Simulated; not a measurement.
# Levels of theory for the phonons of ZrB (Fm-3m), part 2 of 3

Wanted: the same phonon run on ZrB (Fm-3m) at several levels of theory.

DFT PBEsol, scalar-relativistic, plane waves, PAW (the session's first sound run).

So far. Step 4 (Tight relaxation): The forces vanish by symmetry and the pressure is -0.001 GPa, within the tolerances set. The cell now holds 14.37 Å³/atom.

## Step 5: Phonons at this level, cutoff 420 eV, task phonons by linear response

Phonons at the base level, against which the other rungs are read.

File input.yaml:

```yaml
crystal:
  lattice:
    - [0.0, 2.4311025593, 2.4311025593]
    - [2.4311025593, 0.0, 2.4311025593]
    - [2.4311025593, 2.4311025593, 0.0]
  atoms:
    - { symbol: Zr, position: [0.0, 0.0, 0.0] }
    - { symbol: B, position: [0.5, 0.5, 0.5] }
kpoints:
  mp_grid: { grid: [16, 16, 16] }
hamiltonian:
  xc: pbesol
scf:
  occupations: { method: methfessel_paxton, width: 0.15 }
output:
  eigenvalues: true
phonons:
  method: dfpt
  qmesh: [2, 2, 2]
  temperatures: { t_max: 1000, t_step: 50 }
  qpath:
    path:
      - [[0.0, 0.0, 0.0], [0.5, 0.0, 0.5], [0.625, 0.25, 0.625]]
      - [[0.375, 0.375, 0.75], [0.0, 0.0, 0.0], [0.5, 0.5, 0.5], [0.5, 0.25, 0.75], [0.5, 0.0, 0.5]]
    npoints: 10
```

Run with:

```sh
$ dft run input.yaml --threads 4 --pin off --max-ram 7168MiB --backend cpu --events-out ev --progress --plain --runs-dir out
```

Numbers of over 12 decimals in the logs are rounded to 6 here.

The log of the run:

```text
[...]
Crystal: 2 atoms, lattice volume = 28.737 Å³
Basis set: ecut = 420 eV, 537 PW (Γ), exchange–correlation on 48×48×48 points (8 copies of the dense FFT grid, shifted against one another)
Bands: 12, of which v1, the nominal top of the filled ones, is band 8 counted from 1 (7 counted from 0)
Symmetry: 48 space group operations
k-points: 145 of 4096
[...]
SCF iter   1: F=—  HF=-4282.110264 eV  |F-HF|=—  |Δ(HF+E_count)|=         —  Δρ=4.55e-3  dr2=7.02e-3  ethr=1.77e-3  ⟨swp⟩=4.9  Hψ=8640  notcnv=0
[...]
SCF iter   8: F=-4282.107574 eV  HF=-4282.107574 eV  |F-HF|=9.09e-13  |Δ(HF+E_count)|=  2.18e-11  S|Δr|=    0.00e0  Δρ=8.99e-8  dr2=2.00e-12  ethr=1.00e-12  ⟨swp⟩=5.8  Hψ=6547  notcnv=0
SCF 1 converged in 8 iterations: F = -4282.107574 eV  dr2 = 2.00e-12
[...]
phonons: the bands overlap, so this run is a metal and interpolates without the dipole-dipole term. If the crystal is really an insulator or semiconductor, its LO-TO splitting is missing
NSCF: frozen V_eff on 145 k-points
[...]
DFPT response loops at q = (0, 0, 0) (fractional): preconditioner auto → Kerker (q_TF=auto, 2.448 Å⁻¹) (partly filled bands, converged f_vac=0.000); β = 1.00, the filter's whole step (`scf.mixing.beta` (0.50) is not read by the response loops under this deck's `scf.mixing.preconditioner`; to damp them name `kerker` or `kerker_dos`, under which they read `scf.mixing.beta`, and type it under 1.00, their step now; both keys bind the ground state too); Broyden in place of MSR1
[...]
SCF converged after 8 iterations
[...]
Free energy (F): -4282.107574 eV
[...]
Internal energy: -4282.107441 eV  (E = F + TS)
E sigma→0 (E₀):  -4282.107541 eV
Entropy (-TS):   -0.000133 eV (-0.067 meV/atom)
Fermi energy:    12.419206 eV
[...]
--- Band table (eV; the first three rows and the last of 145) ---
  k-point 0: bands = [... 4 lower, 4.3409, 14.1662, 14.1662, 14.1662, 15.6456, 15.6456, 15.9402, 15.9402]
  k-point 1: bands = [... 4 lower, 4.4318, 13.8649, 14.1237, 14.1237, 14.9426, 14.9426, 16.0793, 16.8657]
  k-point 2: bands = [... 4 lower, 4.6974, 13.1885, 13.6536, 13.6536, 14.7829, 14.7829, 16.3220, 18.0270]
  k-point 144: bands = [... 4 lower, 7.0908, 11.3538, 11.3538, 11.5196, 16.9800, 16.9800, 18.3345, 19.4584]
--- Phonons (Γ-DFPT): 2 representative perturbations + reference (Σ response iterations 6) ---
  ASR residual: 6.990e-5 → 0.000e0 eV/Å²; symmetrization residual: 2.664e-7 eV/Å²
  ASR residual per site (eV/Å²): 6.99e-5 1.53e-6
  Γ frequencies (cm⁻¹): 0.00 0.00 0.00 440.75 440.75 440.75
--- Phonons (arbitrary-q DFPT): 3 irreducible q on the 2×2×2 mesh ---
  q = [0.0000, 0.0000, 0.0000] (star 1, of the zone-centre solve; hermiticity 7.72e-8, symmetrization 4.55e-14): -0.00 -0.00 0.00 440.75 440.75 440.75
  q = [0.0000, 0.0000, -0.5000] (star 4, 2 solved perturbations on 1098 of 4096 k-point pairs; hermiticity 1.17e-8, symmetrization 4.98e-9): 197.88 199.70 199.70 424.43 424.43 464.96
  q = [0.0000, -0.5000, -0.5000] (star 3, 4 solved perturbations in 1940 linear systems a pass and spin channel, the states on 621 of 4096 k-point pairs; hermiticity 3.91e-8, symmetrization 2.59e-8): 156.44 156.44 217.39 441.47 441.47 537.06
  sum rule: each row above includes the acoustic sum rule's correction from the zone centre's row sums; it moved no ω² by more than (0.46 cm⁻¹)²
  mesh force constants: q→R imaginary residual 2.60e-17; ASR residual 6.990e-5 → 0.000e0 eV/Å²; symmetrization residual 1.243e-14 eV/Å²
  interpolated dispersion: 62 rows × 6 modes
  density of states and harmonic sums: on the 22×22×22 q-mesh, interpolated from the force constants of a 2×2×2 supercell (no non-analytic term)
  largest difference from the sums on the solved wave vectors: F 6.64e-2 eV, S 9.87e-5 and C_V 3.23e-5 eV/K
  zero-point energy: 0.116670 eV/cell   skipped modes (ω ≤ 0): 3   left out of the sums: 4.70e-5 of the cell's modes: C_V's classical limit lies that fraction below 3 k_B per atom; for a crystal, a wire or a layer, F and S can be off by more, and a phonons.interpolated_qmesh denser along its periods is the remedy for the sampling
```

Elapsed: 15 s, on 4 threads of AMD EPYC 9R45, shared host; peak memory 1.2 GiB; 55 s of CPU time.

This step gave:

| Property | Result |
| --- | --- |
| sum-rule residual before enforcement | 6.99e-5 eV/Å² |
| lowest frequency on the path | 0 cm⁻¹ |
| point group | m-3m |
| highest frequency on the path or at a solved wavevector | 537.1 cm⁻¹ |
| mean frequency | 313.7 cm⁻¹ |
| Debye temperature (second moment) | 639 K |
| logarithmic mean frequency | 277.8 cm⁻¹ |
| highest optical mode at the zone centre (no LO-TO term) | 440.8 cm⁻¹ |
| lowest optical zone-centre mode | 440.8 cm⁻¹ |
| lowest mode on the q mesh (acoustic modes at Γ apart) | 156.4 cm⁻¹ |
| zero-point energy per atom | 58.33 meV |
| heat capacity at 300 K | 20.29 J/(mol atoms K) |
| vibrational entropy at 300 K | 20.35 J/(mol atoms K) |
| edges of the widest gap between branches, on path and mesh | 217.4, 419.6 cm⁻¹ |

Patterns of degenerate modes are one choice out of their space. Modes at Γ, with each element's share of the kinetic energy:

| mode | frequency (cm⁻¹) | symmetry | Zr % | B % |
| --- | --- | --- | --- | --- |
| 1 | 0.0 | acoustic | 89 | 11 |
| 2 | 0.0 | acoustic | 89 | 11 |
| 3 | 0.0 | acoustic | 89 | 11 |
| 4 | 440.8 | T1u | 11 | 89 |
| 5 | 440.8 | T1u | 11 | 89 |
| 6 | 440.8 | T1u | 11 | 89 |

Displacements in mode 5 (440.8 cm⁻¹), the largest set to 1:
```
Zr1  0.00 -0.12 -0.02
B2   0.00  1.00  0.18
```

Interpolated from a 2×2×2 q mesh, rough between the solved points. The phonon branches at the labelled points (cm⁻¹):

| point | branch 1 | branch 2 | branch 3 | branch 4 | branch 5 | branch 6 |
| --- | --- | --- | --- | --- | --- | --- |
| Γ | 0 | 0 | 0 | 441 | 441 | 441 |
| halfway | 110 | 110 | 194 | 437 | 437 | 473 |
| X | 156 | 156 | 217 | 442 | 442 | 537 |
| halfway | 165 | 166 | 214 | 440 | 444 | 529 |
| U | 184 | 185 | 203 | 436 | 449 | 509 |
| jump to K | 184 | 185 | 203 | 436 | 449 | 509 |
| halfway | 123 | 174 | 175 | 431 | 444 | 454 |
| Γ | 0 | 0 | 0 | 441 | 441 | 441 |
| halfway | 138 | 138 | 141 | 434 | 434 | 453 |
| L | 198 | 200 | 200 | 424 | 424 | 465 |
| halfway | 193 | 194 | 199 | 425 | 458 | 474 |
| W | 191 | 191 | 200 | 420 | 487 | 487 |
| halfway | 168 | 178 | 210 | 431 | 454 | 522 |
| X | 156 | 156 | 217 | 442 | 442 | 537 |

The phonon branches as a text plot (rows in cm⁻¹):

```
    526 |         *******                                    ****
    504 |        *       ***                               **
    481 |      **           *                        *******
    459 |   ***          *********         *************    ***
    436 |***************************************  ****       ****
    414 |                                       ***   *******
    392 |
    369 |
    347 |
    324 |
    302 |
    280 |
    257 |
    235 |
    213 |       ***********                                 *****
    190 |      *         *******               ***************
    168 |    **       ***    ** *            **             *****
    145 |   *    *****         * *          *
    123 |       *               * **       *
    101 |  * ***                 *        *
     78 |   *                     ***     *
     56 | **                        *    *
     34 | *                          *  *
     11 |*                            **
         Γ           X  U|K            Γ         L        W     X
```

Acoustic zeros apart, the lowest mode solved is real, 156 cm⁻¹.

## Step 6: Relaxation at the next level, cutoff 420 eV, level LDA, PAW

LDA is the simplest rung. It overbinds, so a smaller cell is to be expected. The cell is relaxed at this level first, starting from the base cell; the level goes from PBEsol, PAW to LDA, PAW.

This step: DFT LDA, scalar-relativistic, plane waves, PAW.

input.yaml, the sections that differ from step 5:

```yaml
hamiltonian:
  xc: lda
output:
  forces: true
  stress: true
  eigenvalues: true
relax:
  adjacent_minimum: "off"
  f_tol: 0.001
  max_steps: 60
  cell: { stress_tol: 0.01 }
# crystal, kpoints, scf: as in step 5
# phonons: removed
```

The log of the run:

```text
[...]
Crystal: 2 atoms, lattice volume = 28.737 Å³
Basis set: ecut = 420 eV, 537 PW (Γ)
Bands: 12, of which v1, the nominal top of the filled ones, is band 8 counted from 1 (7 counted from 0)
Symmetry: 48 space group operations
[...]
k-points: 145 of 4096
[...]
k-point 144: bands = [... 4 lower, 7.2857, 11.5223, 11.5223, 11.6396, 17.1707, 17.1707, 18.5604, 19.7497]
--- Relaxed structure (5 steps of the walk, 4 accepted, 2 SCFs on fresh bases) ---
[...]
cell:  # Å, volume = 28.1802 Å³
    - [0, 2.415302, 2.415302]
    - [2.415302, 0, 2.415302]
    - [2.415302, 2.415302, 0]
  atoms:
    - { symbol: Zr, position: [0, 0, 0] }
    - { symbol: B, position: [0.500000, 0.500000, 0.500000] }
[key lines of the parts left out:]
SCF converged after 7 iterations
Free energy (F): -4228.002877 eV
Fermi energy:    12.551469 eV
P = ⅓ Tr σ = -0.0000 GPa (-0.000 kbar)
```

Run time: 2.5 s. Hardware: 4 threads; peak memory 0.44 GiB.

Step by step:

```
step  energy less that of the first step (eV)  largest force component (eV/Å)  pressure (GPa)  volume (Å³)
   1                                   0.0000                          0.0000           -3.34        28.74
   2                                   0.0003                          0.0000            3.83        27.60
   3                                  -0.0062                          0.0000           -0.10        28.20
   4                                  -0.0062                          0.0000            0.00        28.18
  5*                                  -0.0059                          0.0000           -0.02        28.18
   6                                  -0.0059                          0.0000            0.00        28.18
  7*                                  -0.0059                          0.0000            0.00        28.18
```

Relaxation steps marked * repeat the geometry before them on a plane-wave basis chosen anew for their cell, so energy and pressure can jump there. Relaxation step 2 was tried and not accepted.

The run keeps the 48 symmetry operations that it works with, so distortions that break them were not tested.

```
conventional cell, symmetrised  before  after  change
                         a (Å)   4.862  4.831  -0.6 %
                         b (Å)   4.862  4.831  -0.6 %
                         c (Å)   4.862  4.831  -0.6 %
              volume (Å³/atom)   14.37  14.09  -1.9 %
```

The relaxed structure:

```
Zr B
1.0
     0.00000    2.41530    2.41530
     2.41530    0.00000    2.41530
     2.41530    2.41530    0.00000
Zr B
1 1
Cartesian
  0.0000 0.0000 0.0000
  2.4153 2.4153 2.4153
```

This step gave:

- pressure: -3.48e-5 GPa
- volume per atom: 14.09 Å³

The volume is 14.09 Å³/atom, -1.9 % against the base level.

The cell shrank by 1.9 % in volume.

## Step 7: Phonons at this level, cutoff 420 eV, task phonons by linear response (run 2)

Phonons at this level's own cell.

File input.yaml:

```yaml
crystal:
  lattice:
    - [0.0, 2.4153021406, 2.4153021406]
    - [2.4153021406, 0.0, 2.4153021406]
    - [2.4153021406, 2.4153021406, 0.0]
  atoms:
    - { symbol: Zr, position: [0.0, 0.0, 0.0] }
    - { symbol: B, position: [0.5, 0.5, 0.5] }
kpoints:
  mp_grid: { grid: [16, 16, 16] }
hamiltonian:
  xc: lda
scf:
  occupations: { method: methfessel_paxton, width: 0.15 }
output:
  eigenvalues: true
phonons:
  method: dfpt
  qmesh: [2, 2, 2]
  temperatures: { t_max: 1000, t_step: 50 }
  qpath:
    path:
      - [[0.0, 0.0, 0.0], [0.5, 0.0, 0.5], [0.625, 0.25, 0.625]]
      - [[0.375, 0.375, 0.75], [0.0, 0.0, 0.0], [0.5, 0.5, 0.5], [0.5, 0.25, 0.75], [0.5, 0.0, 0.5]]
    npoints: 10
```

The log of the run:

```text
[...]
Crystal: 2 atoms, lattice volume = 28.180 Å³
Basis set: ecut = 420 eV, 537 PW (Γ), exchange–correlation on 48×48×48 points (8 copies of the dense FFT grid, shifted against one another)
Bands: 12, of which v1, the nominal top of the filled ones, is band 8 counted from 1 (7 counted from 0)
Symmetry: 48 space group operations
k-points: 145 of 4096
[...]
k-point 144: bands = [... 4 lower, 7.2857, 11.5223, 11.5223, 11.6396, 17.1707, 17.1707, 18.5604, 19.7497]
[...]
ASR residual: 7.353e-5 → 0.000e0 eV/Å²; symmetrization residual: 6.369e-7 eV/Å²
  ASR residual per site (eV/Å²): 7.35e-5 2.15e-6
  Γ frequencies (cm⁻¹): 0.00 0.00 0.00 443.45 443.45 443.45
--- Phonons (arbitrary-q DFPT): 3 irreducible q on the 2×2×2 mesh ---
[...]
interpolated dispersion: 62 rows × 6 modes
[...]
[key lines of the parts left out:]
SCF converged after 8 iterations
Free energy (F): -4228.002877 eV
Fermi energy:    12.551469 eV
```

Run time: 15 s. Hardware: 4 threads; peak memory 1.2 GiB.

The highest optical mode at the zone centre (no LO-TO term) is 443.4 cm⁻¹, +2.7 cm⁻¹ against the base run, at a volume -1.9 % from the base. Acoustic zeros apart, the lowest mode solved is real, 157 cm⁻¹.

## Step 8: Relaxation at the next level, cutoff 420 eV, level PBE, PAW

PBE is the common GGA; it tends to give cells a little large. The cell is relaxed at this level first, starting from the base cell; the level goes from PBEsol, PAW to PBE, PAW.

This step: DFT PBE, scalar-relativistic, plane waves, PAW.

File input.yaml:

```yaml
crystal:
  lattice:
    - [0.0, 2.4311025593, 2.4311025593]
    - [2.4311025593, 0.0, 2.4311025593]
    - [2.4311025593, 2.4311025593, 0.0]
  atoms:
    - { symbol: Zr, position: [0.0, 0.0, 0.0] }
    - { symbol: B, position: [0.5, 0.5, 0.5] }
kpoints:
  mp_grid: { grid: [16, 16, 16] }
hamiltonian:
  xc: pbe
scf:
  occupations: { method: methfessel_paxton, width: 0.15 }
output:
  forces: true
  stress: true
  eigenvalues: true
relax:
  adjacent_minimum: "off"
  f_tol: 0.001
  max_steps: 60
  cell: { stress_tol: 0.01 }
```

The log of the run:

```text
[...]
Crystal: 2 atoms, lattice volume = 28.737 Å³
Basis set: ecut = 420 eV, 537 PW (Γ), exchange–correlation on 48×48×48 points (8 copies of the dense FFT grid, shifted against one another)
Bands: 12, of which v1, the nominal top of the filled ones, is band 8 counted from 1 (7 counted from 0)
Symmetry: 48 space group operations
[...]
k-points: 145 of 4096
[...]
k-point 144: bands = [... 4 lower, 6.8149, 11.0970, 11.0970, 11.2749, 16.6061, 16.6061, 17.8939, 18.9832]
--- Relaxed structure (5 steps of the walk, 5 accepted, 2 SCFs on fresh bases) ---
[...]
cell:  # Å, volume = 29.4850 Å³
    - [0, 2.452019, 2.452019]
    - [2.452019, 0, 2.452019]
    - [2.452019, 2.452019, 0]
  atoms:
    - { symbol: Zr, position: [0, 0, 0] }
    - { symbol: B, position: [0.500000, 0.500000, 0.500000] }
[key lines of the parts left out:]
SCF converged after 5 iterations
Free energy (F): -4340.534469 eV
Fermi energy:    12.159864 eV
P = ⅓ Tr σ = 0.0001 GPa (0.001 kbar)
```

Run time: 2.4 s. Hardware: 4 threads; peak memory 0.45 GiB.

Relaxation path:

| step | energy less that of the first step (eV) | largest force component (eV/Å) | pressure (GPa) | volume (Å³) |
| --- | --- | --- | --- | --- |
| 1 | 0.0000 | 0.0000 | 4.32 | 28.74 |
| 2 | 0.0006 | 0.0000 | -3.93 | 30.25 |
| 3 | -0.0094 | 0.0000 | -0.15 | 29.51 |
| 4 | -0.0094 | 0.0000 | 0.01 | 29.48 |
| 5* | -0.0099 | 0.0000 | 0.02 | 29.48 |
| 6 | -0.0099 | 0.0000 | 0.00 | 29.49 |
| 7* | -0.0099 | 0.0000 | 0.00 | 29.49 |

Relaxation steps marked * repeat the geometry before them on a plane-wave basis chosen anew for their cell, so energy and pressure can jump there.

The run keeps the 48 symmetry operations that it works with, so distortions that break them were not tested.

| conventional cell, symmetrised | before | after | change |
| --- | --- | --- | --- |
| a (Å) | 4.862 | 4.904 | +0.9 % |
| b (Å) | 4.862 | 4.904 | +0.9 % |
| c (Å) | 4.862 | 4.904 | +0.9 % |
| volume (Å³/atom) | 14.37 | 14.74 | +2.6 % |

Final coordinates:

```
Zr B
1.0
     0.00000    2.45202    2.45202
     2.45202    0.00000    2.45202
     2.45202    2.45202    0.00000
Zr B
1 1
Direct
  0.00000 0.00000 0.00000
  0.50000 0.50000 0.50000
```

The volume is 14.74 Å³/atom, +2.6 % against the base level.

The cell grew by 2.6 % in volume.

## Step 9: Phonons at this level, cutoff 420 eV, task phonons by linear response (run 3)

Phonons at this level's own cell.

File input.yaml:

```yaml
crystal:
  lattice:
    - [0.0, 2.4520189441, 2.4520189441]
    - [2.4520189441, 0.0, 2.4520189441]
    - [2.4520189441, 2.4520189441, 0.0]
  atoms:
    - { symbol: Zr, position: [0.0, 0.0, 0.0] }
    - { symbol: B, position: [0.5, 0.5, 0.5] }
kpoints:
  mp_grid: { grid: [16, 16, 16] }
hamiltonian:
  xc: pbe
scf:
  occupations: { method: methfessel_paxton, width: 0.15 }
output:
  eigenvalues: true
phonons:
  method: dfpt
  qmesh: [2, 2, 2]
  temperatures: { t_max: 1000, t_step: 50 }
  qpath:
    path:
      - [[0.0, 0.0, 0.0], [0.5, 0.0, 0.5], [0.625, 0.25, 0.625]]
      - [[0.375, 0.375, 0.75], [0.0, 0.0, 0.0], [0.5, 0.5, 0.5], [0.5, 0.25, 0.75], [0.5, 0.0, 0.5]]
    npoints: 10
```

The log of the run:

```text
[...]
Crystal: 2 atoms, lattice volume = 29.485 Å³
Basis set: ecut = 420 eV, 561 PW (Γ), exchange–correlation on 48×48×48 points (8 copies of the dense FFT grid, shifted against one another)
Bands: 12, of which v1, the nominal top of the filled ones, is band 8 counted from 1 (7 counted from 0)
Symmetry: 48 space group operations
k-points: 145 of 4096
[...]
k-point 144: bands = [... 4 lower, 6.8149, 11.0970, 11.0970, 11.2749, 16.6061, 16.6061, 17.8939, 18.9832]
[...]
ASR residual: 2.901e-5 → 0.000e0 eV/Å²; symmetrization residual: 1.414e-7 eV/Å²
  ASR residual per site (eV/Å²): 2.90e-5 2.06e-6
  Γ frequencies (cm⁻¹): 0.00 0.00 0.00 423.58 423.58 423.58
--- Phonons (arbitrary-q DFPT): 3 irreducible q on the 2×2×2 mesh ---
[...]
interpolated dispersion: 62 rows × 6 modes
[...]
[key lines of the parts left out:]
SCF converged after 8 iterations
Free energy (F): -4340.534469 eV
Fermi energy:    12.159864 eV
```

Wall time 14 s (4 threads); peak memory 1.3 GiB.

The highest optical mode at the zone centre (no LO-TO term) is 423.6 cm⁻¹, -17.2 cm⁻¹ against the base run, at a volume +2.6 % from the base. Acoustic zeros apart, the lowest mode solved is real, 157 cm⁻¹.

(Continued in part 3 of 3.)

[Logs are printed without paths, hosts, clocks, repeated set-up lines and the standing remarks that a program may print on its own settings, such as how far it seeks lower states.]

[Hosts, paths, dates, database ids (printed as entryN), source tags and the programs' standing remarks are cut or masked in the printed files.]
